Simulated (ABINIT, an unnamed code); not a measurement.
# W (Tungsten): phonons and their coupling to the electrons, part 2 of 2

Wanted: the coupling constant λ of W (Tungsten) at ambient pressure.

ABINIT 10.8.3; DFT PBE, scalar-relativistic, plane waves, PseudoDojo norm-conserving pseudopotentials.

So far, electron-phonon coupling constant: step 10 (electron-phonon sums) 0.264; step 11 (integration Gaussian, broadening 0.005 Ha) 0.240. Also logarithmic mean frequency weighted by the coupling (K): step 10 212; step 11 216. The relaxed cell has a = 3.184 Å (conventional setting).

## (12) Coupling on the Fermi surface (continued)

Couplings of single modes at the solved wavevectors; frequencies and widths converted from Hartree. Mode couplings:

```tsv
q (fractions)	mode	frequency (cm⁻¹)	lambda	linewidth (GHz)
0.25 0 0	1	98.1	0.0545	2.42
0.25 0 0	2	98.6	0.1214	5.47
0.25 0 0	3	159.3	0.0942	11.06
0.5 0 0	1	124.8	0.6853	49.36
0.5 0 0	2	147	0.0482	4.82
0.5 0 0	3	216.5	0.1018	22.08
0.25 0.25 0	1	146.8	0.099	9.87
0.25 0.25 0	2	164.2	0.0558	6.95
0.25 0.25 0	3	192.4	0.0623	10.67
0.25 0.25 0.25	1	174	0.0748	10.48
0.25 0.25 0.25	2	174	0.0748	10.48
0.25 0.25 0.25	3	174	0.0748	10.48
-0.25 0.25 0.25	1	127.4	0.2159	16.22
-0.25 0.25 0.25	2	127.4	0.2159	16.22
-0.25 0.25 0.25	3	196.2	0.1384	24.65
0.5 0.5 0.25	1	150.2	0.3357	35.02
0.5 0.5 0.25	2	183.1	0.1245	19.31
0.5 0.5 0.25	3	198.7	0.0516	9.42
0.5 0.5 0.5	1	176.2	0.3524	50.58
0.5 0.5 0.5	2	176.2	0.3524	50.58
0.5 0.5 0.5	3	176.2	0.3524	50.58
```

ω_log is not in the output file: it is worked out here from the mode couplings with the weights of the stars. The run also writes an interpolated α²F; it is smeared by 3 meV, which distorts soft spectra, and is not used here.

λ sums to 0.38 on the q mesh, where the acoustic modes at Γ count as zero, against 0.26 by tetrahedra; the strongest single coupling, 0.69, is that of mode 1 at q = (0.5 0 0).

## (13) The ways of summing compared

On a dense enough mesh, tetrahedra and narrow Gaussians give the same coupling.

λ by way of summing:

```tsv
Fermi-surface sums	lambda (q mesh)	ω_log (K)
tetrahedra	0.2643	212.2
Gaussian 0.005 Ha	0.2405	215.5
Gaussian 0.01 Ha	0.3833	212.3
```

An estimate of Tc was made after this but is left out: it hangs exponentially on λ, which these sums or this cell don't settle.

On the q mesh λ spans 0.24 to 0.38, so the value hangs on the way of summing and is not settled.

## (14) The same in the unnamed code

A second program on the same cell, potentials, cutoff and meshes tests the implementation of the phonon response, not its convergence. Its couplings are summed in its own way.

This step: DFT PBE, scalar-relativistic, plane waves, PseudoDojo norm-conserving pseudopotentials (unnamed code).

The input, input.yaml:

```yaml
crystal:
  lattice:
    - [-1.5921162351, 1.5921162351, 1.5921162351]
    - [1.5921162351, -1.5921162351, 1.5921162351]
    - [1.5921162351, 1.5921162351, -1.5921162351]
  atoms:
    - { symbol: W, position: [0.0, 0.0, 0.0] }
kpoints:
  mp_grid: { grid: [12, 12, 12] }
hamiltonian:
  xc: pbe
  pseudopotentials: { kind: nc, accuracy: standard }
scf:
  occupations: { method: gaussian, width: 0.27211 }
output:
  eigenvalues: true
basis:
  ecutwfc: 843.553
phonons:
  method: dfpt
  qmesh: [4, 4, 4]
  temperatures: { t_max: 1000, t_step: 50 }
  qpath:
    path:
      - [[0.0, 0.0, 0.0], [0.5, -0.5, 0.5], [0.0, 0.0, 0.5], [0.0, 0.0, 0.0], [0.25, 0.25, 0.25], [0.5, -0.5, 0.5]]
      - [[0.25, 0.25, 0.25], [0.0, 0.0, 0.5]]
    npoints: 10
  electrical_resistivity: { temperatures: [77, 300], mesh: [24, 24, 24] }
```

Run with:

```
dft run input.yaml --threads 4 --pin off --max-ram 16384MiB --backend cpu --events-out ev --progress --plain --runs-dir out
```

Run time: 3.3 min. Hardware: 4 threads of Intel Xeon Platinum 8375C at 2.90GHz (Ice Lake), shared host; peak memory 3.2 GiB.

Read from the output:

```
sum-rule residual before enforcement                               : 9.45e-5 eV/Å²
mean frequency                                                     : 156.6 cm⁻¹
Debye temperature (second moment)                                  : 298 K
logarithmic mean frequency                                         : 151.8 cm⁻¹
electron-phonon coupling constant                                  : 0.2935
logarithmic mean frequency weighted by the coupling                : 215.5 K
lowest mode on the q mesh (acoustic ones at the zone centre apart) : 98.04 cm⁻¹
vibrational entropy at 300 K                                       : 33.46 J/(mol atoms K)
```

Alpha^2 F against phonon energy; read off at these points:

```tsv
phonon energy (meV)	alpha^2 F
1.00	0
1.50	1.0e-4
2.00	2.0e-4
2.50	7.0e-4
3.00	9.2e-4
3.50	0.00130
4.00	0.00178
4.50	0.00216
5.00	0.00264
5.50	0.00312
6.00	0.00360
6.50	0.00408
7.00	0.00466
7.50	0.00524
8.00	0.00582
8.50	0.00649
9.00	0.00725
9.50	0.00840
10.00	0.00969
10.50	0.0112
11.00	0.0131
11.50	0.0156
12.00	0.0191
12.50	0.0237
13.00	0.0292
13.50	0.0361
14.00	0.0444
14.50	0.0547
15.00	0.0663
15.50	0.0814
16.00	0.137
16.50	0.236
17.00	0.273
17.50	0.294
18.00	0.325
18.50	0.345
19.00	0.344
19.50	0.348
19.88	0.361
20.00	0.355
20.50	0.317
21.00	0.247
21.50	0.226
22.00	0.133
22.50	0.117
23.00	0.120
23.50	0.173
24.00	0.228
24.50	0.245
25.00	0.300
25.42	0.448
25.50	0.246
26.00	0.0670
26.50	0.0333
```

## (15) Side by side: ABINIT PseudoDojo and the unnamed code, PseudoDojo

Numbers from this step:

```
root-mean-square difference             : 0.02 cm⁻¹
largest difference                      : 0.03 cm⁻¹
root-mean-square difference on the path : 0 cm⁻¹
largest difference on the path          : 0.1 cm⁻¹
```

The two runs side by side. Further quantities:

```tsv
quantity	ABINIT PseudoDojo	unnamed code, PseudoDojo
λ	0.2643	0.294
ω_log (K)	212.2	215.5
```

The interpolated bands of the two lie on top of each other.

At the solved wavevectors the largest difference (acoustic modes at Γ apart) is 0.01 % of the highest mode; λ differs by 10 %.

## (16) Results

| Quantity | Value |
| --- | --- |
| space group after relaxation | Im-3m |
| volume per atom | 16.1 Å³ |
| q mesh | 4×4×4 |
| lowest mode on the q mesh (acoustic ones at the zone centre apart) | 98.1 cm⁻¹ |
| zero-point energy per atom | 29.1 meV |
| heat capacity at 300 K | 23.8 J/(mol atoms K) |
| vibrational entropy at 300 K | 33.4 J/(mol atoms K) |
| electron-phonon coupling constant | 0.264 |
| logarithmic mean frequency weighted by the coupling | 212.2 K |
| density of states at the Fermi level | 0.396 states/eV/cell |
| imaginary modes on the q mesh | none |
| largest difference from the unnamed code, PseudoDojo | 0.03 cm⁻¹ |

**Reading.** These meshes don't fix the electron-phonon coupling of W (Tungsten): λ on the q mesh runs from 0.24 to 0.38 with the way of summing, weak coupling throughout. W (Tungsten) is dynamically stable on the 4×4×4 mesh; its spectrum reaches 217 cm⁻¹. λ is 0.26 by tetrahedra on the dense mesh and 0.29 by the unnamed code's sums without a broadening; neither is converged in the meshes. ABINIT PseudoDojo and the unnamed code, PseudoDojo agree to 0.03 cm⁻¹ (0.01 % of the highest mode compared) on all solved modes but the acoustic ones at Γ. These are harmonic frequencies at zero temperature: anharmonic shifts and linewidths and thermal expansion are left out. Spin-orbit coupling is left out, which can matter for the heavy elements here. In a metal the frequencies hang on the k mesh and the smearing, most of all near Kohn anomalies. The unnamed code warns that the cutoff lies 16 % under the one recommended for these files; agreement at one cutoff is not convergence.

[Host names and launcher messages were left out of these logs when they were recorded.]

[Logs are printed without paths, hosts, clocks, repeated set-up lines and the standing remarks that a program may print on its own settings, such as how far it seeks lower states.]

[Hosts, paths, dates, database ids (printed as entryN), source tags and the programs' standing remarks are cut or masked in the printed files.]
